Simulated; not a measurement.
## GdSi2Rh3: parallel and opposed starts

Does GdSi2Rh3 prefer parallel or opposed moments?

Method: PBEsol with U = 6 eV on Gd f; plane-wave spin-polarised DFT, collinear, default PAW files, self-consistent single point.

## (1) Starting point

Symmetry: P6/mmm, No. 191, hexagonal system. The conventional cell has a = 5.513 Å, b = 5.513 Å, c = 3.649 Å, α = 90.00°, β = 90.00°, γ = 120.00°. Gd has 6 Si at 3.18 Å and 12 Rh at 3.31 Å nearest. Nearest to Si lie 6 Rh at 2.42 Å and 3 Gd at 3.18 Å and 3 Si at 3.18 Å. Nearest to Rh lie 4 Si at 2.42 Å and 4 Rh at 2.76 Å and 4 Gd at 3.31 Å. Farther neighbours are not listed.

## (2) Start 1: ferro +

The density is converged from the given moments; the state reached depends on that start.

All moments start parallel, the simplest order.

input.yaml reads:

```yaml
crystal:
  lattice:
    - [5.5129947586, 0.0, 0.0]
    - [-2.7564973793, 4.7743935119, 0.0]
    - [0.0, 0.0, 3.6489340221]
  atoms:
    - { symbol: Gd, position: [0.0, 0.0, 0.0], spin: 7.0 }
    - { symbol: Si, position: [0.66666667, 0.33333333, 0.0] }
    - { symbol: Si, position: [0.33333333, 0.66666667, 0.0] }
    - { symbol: Rh, position: [0.5, 0.0, 0.5] }
    - { symbol: Rh, position: [0.0, 0.5, 0.5] }
    - { symbol: Rh, position: [0.5, 0.5, 0.5] }
magnetization:
  spin_polarized: true
kpoints:
  mp_grid: { grid: [8, 8, 10] }
hamiltonian:
  xc: pbesol
  hubbard:
    sites: [{ species: Gd, l: f, u_eff: 6.0 }]
    projectors: ortho-atomic
scf:
  occupations: { method: fermi_dirac, width: 0.05 }
  lower_state_search: "off"
checkpoint:
  write: ground.run
  compress: false
  write_wavefunctions: false
  write_every: 100000
output:
  write_density: true
  write_potential: true
  elf: true
  volumetric_format: npy
```

Started as:

```console
$ dft run input.yaml --threads 4 --pin off --max-ram 8192MiB --backend cpu --events-out ev --progress --plain --runs-dir out
```

Numbers of over 12 decimals in the logs are rounded to 6 here.

Output:

```text
Engine: dft, aarch64-unknown-linux-gnu
Pseudopotentials: kind: paw
Pseudopotential: Gd, paw, valence charge 18, recommended cutoff 420 eV (normal), Gd.paw
Pseudopotential: Si, paw, valence charge 4, recommended cutoff 420 eV (normal), Si.paw
Pseudopotential: Rh, paw, valence charge 17, recommended cutoff 420 eV (normal), Rh.paw
Functional definition: PBEsol
  exchange = pbesol_x
  correlation = pbesol_c
Crystal: 6 atoms, lattice volume = 96.044 Å³
Basis set: ecut = 420 eV, 1831 PW (Γ)
Bands: 51, of which v1, the nominal top of the filled ones, is band 39 counted from 1 (38 counted from 0)
Symmetry: 24 space group operations
Space group: P6/mmm (ITA 191), of the structure as read, at distance tolerance 4.6e-5 Å
Magnetic group: BNS 191.233 (UNI 1463), of the structure as read, at distance tolerance 4.6e-5 Å
k-points: 60 of 640
Non-local potential: Gd, projectors of the file, l = 0: 3, l = 1: 2, l = 2: 2, l = 3: 3
Non-local potential: Si, projectors of the file, l = 0: 2, l = 1: 2, l = 2: 2
Non-local potential: Rh, projectors of the file, l = 0: 3, l = 1: 2, l = 2: 2, l = 3: 1
PAW form: soft (Blöchl's): semilocal exchange-correlation on the pseudo side does not see the compensation charge
PAW frozen core: Gd, regenerated for the run's functional, and the local potential with it (the file was generated under x = pbe(κ = 0.804, μ = 0.219515), c = pbe(β = 0.066725))
PAW frozen core: Si, regenerated for the run's functional, and the local potential with it (the file was generated under x = pbe(κ = 0.804, μ = 0.219515), c = pbe(β = 0.066725))
PAW frozen core: Rh, regenerated for the run's functional, and the local potential with it (the file was generated under x = pbe(κ = 0.804, μ = 0.219515), c = pbe(β = 0.066725))
PAW one-centre angular grid: Gd, 590 points (default); XC on 64 Gauss nodes
PAW one-centre angular grid: Si, 110 points (default); XC on 64 Gauss nodes
PAW one-centre angular grid: Rh, 590 points (default); XC on 64 Gauss nodes
Initial density: superposition of atomic densities (chi_scale 0.1, normalization cell, long waves kept (reshape's long-wave potential 0.00 eV rms))
Starting moments: Σ|m| = 7 μB on 1 of 6 sites
Initial wavefunctions: pseudopotential atomic-orbital guess
Functional: x = pbesol(κ = 0.804, μ = 0.123457), c = pbesol(β = 0.046)
SCF iter   1: F=—  HF=-29497.551810 eV  |F-HF|=—  |Δ(HF+E_count)|=         —  Δρ=1.77e-1 (↑1.77e-1 ↓1.54e-1)  dr2=6.41e1  dr2_m=1.58e1  M=7.070 μB ∫|m|=7.621 μB  β_m=1.00  ethr=3.10e-3  ⟨swp⟩=6.4  Hψ=22721  notcnv=0  defer=7
preconditioner: auto → Kerker (q_TF=auto, 2.630 Å⁻¹)  [metal: Δε(μ)=0.003 eV  Ē_g=8.755 eV  σ=0.050 eV  W_gap=0.01  n_scr=26 (ndim 8)  ℏωp=27.1 eV  f_vac=0.000  D(μ)=7.79/eV (n_scr^D=82)]
spin=Collinear: Kerker preconditioning applied to the charge; magnetization (m = ρ↑ − ρ↓) channel mixes plain (no charge-response kernel on spin).
SCF iter   2: F=—  HF=-29489.239777 eV  |F-HF|=—  |Δ(HF+E_count)|=    8.31e0  Δρ=6.19e-2 (↑3.56e-2 ↓6.19e-2)  dr2=3.32e0  dr2_m=1.37e0  M=7.084 μB ∫|m|=7.517 μB  β_m=1.00  ethr=3.10e-3  ⟨swp⟩=3.9  Hψ=13602  notcnv=0  defer=245
SCF iter   3: F=—  HF=-29489.552930 eV  |F-HF|=—  |Δ(HF+E_count)|=   3.13e-1  Δρ=1.70e-2 (↑1.37e-2 ↓1.70e-2)  dr2=4.70e-1  dr2_m=1.87e-2  M=7.073 μB ∫|m|=7.412 μB  β_m=1.00  ethr=3.10e-3  ⟨swp⟩=2.8  Hψ=11059  notcnv=0  defer=348
SCF iter   4: F=—  HF=-29491.463518 eV  |F-HF|=—  |Δ(HF+E_count)|=    1.91e0  Δρ=8.49e-3 (↑8.49e-3 ↓8.25e-3)  dr2=1.76e-1  dr2_m=1.64e-4  M=7.072 μB ∫|m|=7.365 μB  β_m=0.30  ethr=6.11e-4  ⟨swp⟩=2.2  Hψ=10865  notcnv=0  defer=367
Mixer restart at iter 4: flushing history
spin-set hold released at iteration 4 (site moments contracting): the magnetisation degrees of freedom join the quasi-Newton model from the next iteration; the mixer history was flushed
SCF iter   5: F=—  HF=-29492.437925 eV  |F-HF|=—  |Δ(HF+E_count)|=   9.74e-1  Δρ=6.56e-3 (↑6.56e-3 ↓6.00e-3)  dr2=1.03e-1  dr2_m=5.94e-4  M=7.069 μB ∫|m|=7.357 μB  β_m=0.65  ethr=2.29e-4  ⟨swp⟩=2.6  Hψ=10004  notcnv=0  defer=367
SCF iter   6: F=—  HF=-29493.350767 eV  |F-HF|=—  |Δ(HF+E_count)|=   9.13e-1  Δρ=2.00e-3 (↑2.00e-3 ↓1.32e-3)  dr2=1.00e-2  dr2_m=8.84e-4  M=7.066 μB ∫|m|=7.337 μB  β_m=0.79  ethr=1.34e-4  ⟨swp⟩=3.0  Hψ=11611  notcnv=0  defer=355
SCF iter   7: F=—  HF=-29493.348790 eV  |F-HF|=—  |Δ(HF+E_count)|=   1.98e-3  Δρ=7.63e-4 (↑7.24e-4 ↓7.63e-4)  dr2=2.19e-3  dr2_m=2.34e-5  M=7.066 μB ∫|m|=7.340 μB  β_m=0.86  ethr=1.30e-5  ⟨swp⟩=2.3  Hψ=9658  notcnv=0  defer=355
SCF iter   8: F=—  HF=-29493.348279 eV  |F-HF|=—  |Δ(HF+E_count)|=   5.11e-4  Δρ=4.05e-4 (↑4.05e-4 ↓3.94e-4)  dr2=1.00e-3  dr2_m=3.94e-6  M=7.067 μB ∫|m|=7.340 μB  β_m=0.77  ethr=2.85e-6  ⟨swp⟩=2.1  Hψ=10670  notcnv=0  defer=353
SCF iter   9: F=—  HF=-29493.348137 eV  |F-HF|=—  |Δ(HF+E_count)|=   1.43e-4  Δρ=1.75e-4 (↑1.72e-4 ↓1.75e-4)  dr2=1.71e-4  dr2_m=1.74e-6  M=7.067 μB ∫|m|=7.341 μB  β_m=0.88  ethr=1.30e-6  ⟨swp⟩=2.2  Hψ=7980  notcnv=0  defer=353
SCF iter  10: F=—  HF=-29493.348107 eV  |F-HF|=—  |Δ(HF+E_count)|=   3.00e-5  Δρ=4.34e-5 (↑4.34e-5 ↓4.13e-5)  dr2=9.58e-6  dr2_m=1.26e-7  M=7.067 μB ∫|m|=7.342 μB  β_m=0.94  ethr=2.22e-7  ⟨swp⟩=2.1  Hψ=8834  notcnv=0  defer=353
SCF iter  11: F=—  HF=-29493.348108 eV  |F-HF|=—  |Δ(HF+E_count)|=   1.63e-6  Δρ=5.21e-6 (↑5.21e-6 ↓4.59e-6)  dr2=1.04e-7  dr2_m=1.35e-9  M=7.067 μB ∫|m|=7.342 μB  β_m=0.97  ethr=1.24e-8  ⟨swp⟩=2.1  Hψ=9524  notcnv=0  defer=353
SCF iter  12: F=-29493.348108 eV  HF=-29493.348108 eV  |F-HF|=1.67e-8  |Δ(HF+E_count)|=   1.40e-9  Δρ=2.14e-6 (↑1.94e-6 ↓2.14e-6)  dr2=1.97e-8  dr2_m=6.32e-11  M=7.067 μB ∫|m|=7.342 μB  ethr=1.30e-10  ⟨swp⟩=10.4  Hψ=21173  notcnv=0
SCF 1 converged in 12 iterations: F = -29493.348108 eV  dr2 = 1.97e-8
  greatest PAW one-centre occupation: 1.000 electrons in one spin orbital (limit 2), on the Rh atom at site 5 (counted from 0), in its partial waves of l = 0
SCF converged after 12 iterations
Magnetization: 7.0667 μB (42.0334 up, 34.9666 down)
Absolute magnetization: 7.3403 μB (∫|ρ↑−ρ↓|, with the PAW one-centre terms)
Spin contamination: 0.0398 ħ² per cell (⟨S²⟩ above its minimum at these occupations)
Per-site moments (μB) at R_I (Å): [(7.078905, 1.312958), (-0.00545168, 0.998679), (-0.00545168, 0.998679), (-0.036751, 0.998679), (-0.036751, 0.998679), (-0.036751, 0.998679)]
Free energy (F): -29493.348108 eV
Harris-Foulkes:  -29493.348108 eV  (|F-HF|=1.67e-8)
Internal energy: -29493.335691 eV  (E = F + TS)
E sigma→0 (E₀):  -29493.341900 eV
Entropy (-TS):   -0.012417 eV (-2.069 meV/atom)
Fermi energy:    17.023473 eV
--- Per-component energies (eV) ---
  E_band       = -420.950852
  E_kinetic    = 2218.854991
  E_local      = -8130.925650  (includes V_loc(G=0)·N_el)
  E_nonlocal   = 1407.504477
  E_hartree    = 3109.985244
  E_xc         = -1009.980484
  E_vxc        = -1189.304325  (∫ρ·V_xc dr)
  E_hubbard    = 0.108983  (on-site DFT+U / exact-exchange correction)
  E_vhub       = -20.850896  (the Hubbard potential's part of the band-sum identity)
  E_paw        = -17915.901231  (= ΣΔE_a)
  E_vpaw       = -926.189966  (= ΣTr[D̂ρ^β])
  E_aug_tail   = 0.002569  (compensation charges beyond the density's cutoff)
  E_ewald      = -9174.537481
  E_core_change = 1.552891  (= ΣΔE_core)
  E_smearing   = -0.012417  (= −TS)
  E_closure    = -0.000000  (closes the sum)
  Σ components = -29493.348108   (vs F -29493.348108, Δ=0.00e0)
--- Band table (eV; the first three rows and the last of 120) ---
  k-point 0 ↑: bands = [... 35 lower, 15.3102, 15.5859, 15.5859, 15.7656, 15.8953, 15.8953, 16.6259, 17.4496, ... 8 higher]
  k-point 1 ↑: bands = [... 35 lower, 15.2667, 15.5991, 15.5991, 15.7327, 16.0712, 16.0712, 16.2392, 17.4505, ... 8 higher]
  k-point 2 ↑: bands = [... 35 lower, 15.1737, 15.4982, 15.6327, 15.6327, 15.6486, 16.3472, 16.3472, 17.4528, ... 8 higher]
  k-point 59 ↓: bands = [... 35 lower, 15.9715, 17.1982, 19.7177, 19.8182, 19.8483, 19.8775, 19.9098, 19.9180, ... 8 higher]
Occupation matrices written to <dir>
```

Elapsed: 12 s, on 4 threads of Arm Neoverse V2, shared host; peak memory 0.81 GiB.

Site moment by atom:

```
atom  site moment (μB)
 Gd1              7.08
 Si2             -0.01
 Si3             -0.01
 Rh4             -0.04
 Rh5             -0.04
 Rh6             -0.04
```

The run ends ferromagnetic, with moments up to 7.08 μB.

Spin density in the ab plane at fractional z = 0.000, with atoms of Gd and Si within 0.2 Å of it.

Ten even steps from '_' (0 e/Å³) to '@' (14 e/Å³), each cell a mean:
```
**..______________________::**
____________________________..
______________________________
______________________________
______________________________
______________________________
______________________________
______________________________
______________________________
______________________________
______________________________
______________________________
----________________________..
@@==______________________..**
```
Columns run along a (5.5 Å), rows up along b (5.5 Å). Atoms in or near the plane, at fractional coordinates: Gd at (0.00, 0.00), Si at (0.67, 0.33), Si at (0.33, 0.67).

Valence density in the ab plane at fractional z = 0.000, with atoms of Gd and Si within 0.2 Å of it. It is the smooth field of the valence electrons, not physical close to the nuclei.

Ten steps, logarithmic in the rise over the least value, from '_' (0 e/Å³) to '@' (13 e/Å³), each cell a mean:
```
@@##==..__..........__..++%%@@
**==..__..::::::....__::++####
::......::::::::::..__..--====
____..::::....::::..____......
__..::::____..::....__________
....::::....::::..............
..::::::::::::......::::::::..
................::::::::::::..
..............::::..__..::::..
____..______..::::____::::..__
..::::..____..::::..::::......
++**++--......::::::::......--
%%%%**--..__....::....__..==##
@@@@**::____........__..--##@@
```
Columns run along a (5.5 Å), rows up along b (5.5 Å). Atoms in or near the plane, at fractional coordinates: Gd at (0.00, 0.00), Si at (0.67, 0.33), Si at (0.33, 0.67).

ELF in the ab plane at fractional z = 0.000, with atoms of Gd and Si within 0.2 Å of it. It is the smooth field of the valence electrons, not physical close to the nuclei.

Ten even steps from '_' (0.08) to '@' (0.83), each cell a mean:
```
##@@++__..--======::__..##@@**
@@++__..==******++--__..##@@@@
::__..==**++==****--____==**++
__..++++--::::==**--__________
::==**==--==::**++--..........
--++**--::::++**----====++==--
--++**++++****==--++********==
--==++****++--==****----++**==
::::----::::--++++::--::++**--
__________..==**--::----**==::
..::::____..++**--::--++++..__
%%@@%%--__..++********==..__==
@@@@@@==__..==++++++==..__++@@
::%%%%::__::--------..__--@@##
```
Columns run along a (5.5 Å), rows up along b (5.5 Å). Atoms in or near the plane, at fractional coordinates: Gd at (0.00, 0.00), Si at (0.67, 0.33), Si at (0.33, 0.67).

## (3) Run 2 (antiferro q=(0,1/2,1/2) +−)

Wavevectors q are in fractions of the reciprocal vectors of the first cell as typed.

Opposed moments come next.

The cell is doubled to 12 atoms to hold this order.

input.yaml, the sections that differ from step 2:

```yaml
crystal:
  lattice:
    - [5.5129947586, 0.0, 0.0]
    - [-5.5129947586, 9.5487870238, 0.0]
    - [-2.7564973793, 4.7743935119, 3.6489340221]
  atoms:
    - { symbol: Gd, position: [0.0, 0.0, 0.0], spin: 7.0 }
    - { symbol: Gd, position: [0.0, 0.5, 0.0], spin: -7.0 }
    - { symbol: Si, position: [0.66666667, 0.166666665, 0.0] }
    - { symbol: Si, position: [0.66666667, 0.666666665, 0.0] }
    - { symbol: Si, position: [0.33333333, 0.333333335, 0.0] }
    - { symbol: Si, position: [0.33333333, 0.833333335, 0.0] }
    - { symbol: Rh, position: [0.5, 0.75, 0.5] }
    - { symbol: Rh, position: [0.5, 0.25, 0.5] }
    - { symbol: Rh, position: [0.0, 0.0, 0.5] }
    - { symbol: Rh, position: [0.0, 0.5, 0.5] }
    - { symbol: Rh, position: [0.5, 0.0, 0.5] }
    - { symbol: Rh, position: [0.5, 0.5, 0.5] }
kpoints:
  mp_grid: { grid: [10, 10, 10] }
# magnetization, hamiltonian, scf, checkpoint: as in step 2
# output: removed
```

Output:

```text
[...]
Crystal: 12 atoms, lattice volume = 192.089 Å³
Basis set: ecut = 420 eV, 3703 PW (Γ)
Bands: 101, of which v1, the nominal top of the filled ones, is band 77 counted from 1 (76 counted from 0)
Symmetry: 8 space group operations
[...]
k-points: 171 of 1000
[...]
Starting moments: Σ|m| = 14 μB on 2 of 12 sites
Starting magnetic order: antiferromagnet; a translation exchanges its spin sublattices: spin-degenerate at every k-point
[...]
the translation (0, 0.5, 0) carries every atom to within crystal.symmetry.tolerance of an atom of its element with the starting moment reversed, but both spin channels are solved: the dense FFT box has an odd point count along it
SCF iter   1: F=—  HF=-58995.189018 eV  |F-HF|=—  |Δ(HF+E_count)|=         —  Δρ=1.66e-1 (↑1.66e-1 ↓1.66e-1)  dr2=1.32e2  dr2_m=3.15e1  M=-0.000 μB ∫|m|=14.896 μB  β_m=1.00  ethr=3.10e-3  ⟨swp⟩=6.0  Hψ=128454  notcnv=0  defer=58
[...]
SCF iter  13: F=-58986.700686 eV  HF=-58986.700686 eV  |F-HF|=6.11e-9  |Δ(HF+E_count)|=   3.68e-8  Δρ=9.72e-7 (↑9.72e-7 ↓9.67e-7)  dr2=9.61e-9  dr2_m=1.03e-11  M=0.000 μB ∫|m|=14.459 μB  ethr=5.13e-11  ⟨swp⟩=3.0  Hψ=63318  notcnv=0
SCF 1 converged in 13 iterations: F = -58986.700686 eV  dr2 = 9.61e-9
[...]
SCF converged after 13 iterations
Magnetization: 0.0000 μB (77.0000 up, 77.0000 down)
Absolute magnetization: 14.4590 μB (∫|ρ↑−ρ↓|, with the PAW one-centre terms)
[...]
Per-site moments (μB) at R_I (Å): [(7.073687, 1.312958), (-7.073687, 1.312958), (-0.00120339, 0.998679), (0.00120342, 0.998679), (0.00120342, 0.998679), (-0.00120339, 0.998679), (9.884452657545213e-9, 0.998679), (9.884452639053544e-9, 0.998679), (-1.1960448945890852e-8, 0.998679), (-1.1960449956559357e-8, 0.998679), (-1.1960449281218236e-8, 0.998679), (-1.1960449230084413e-8, 0.998679)]
Free energy (F): -58986.700686 eV
[...]
Internal energy: -58986.679581 eV  (E = F + TS)
E sigma→0 (E₀):  -58986.690134 eV
Entropy (-TS):   -0.021106 eV (-1.759 meV/atom)
Fermi energy:    16.966034 eV
[...]
Occupation matrices written to <dir>
```

Run time: 2.3 min. Hardware: 4 threads; peak memory 5 GiB; 9.3 min of CPU time.

Site moment by atom:

```
atom  site moment (μB)
 Gd1              7.07
 Gd2             -7.07
 Si3              0.00
 Si4              0.00
 Si5              0.00
 Si6              0.00
 Rh7              0.00
 Rh8              0.00
 Rh9              0.00
Rh10              0.00
Rh11              0.00
Rh12              0.00
```

The run ends antiferromagnetic, with moments up to 7.07 μB, 0.373 meV an atom below the first run in free energy.

(Continued in part 2 of 2.)

[Logs and program files are shortened in this print: banners, set-up blocks, solver, clock and traceback lines can be left out without a mark of their own.]

[Logs are printed without paths, hosts, clocks, repeated set-up lines and the standing remarks that a program may print on its own settings, such as how far it seeks lower states.]

[Hosts, paths, dates, database ids (printed as entryN), source tags and the programs' standing remarks are cut or masked in the printed files.]

[Where a cell is said to come from a database of computed structures, the database is the Materials Project.]
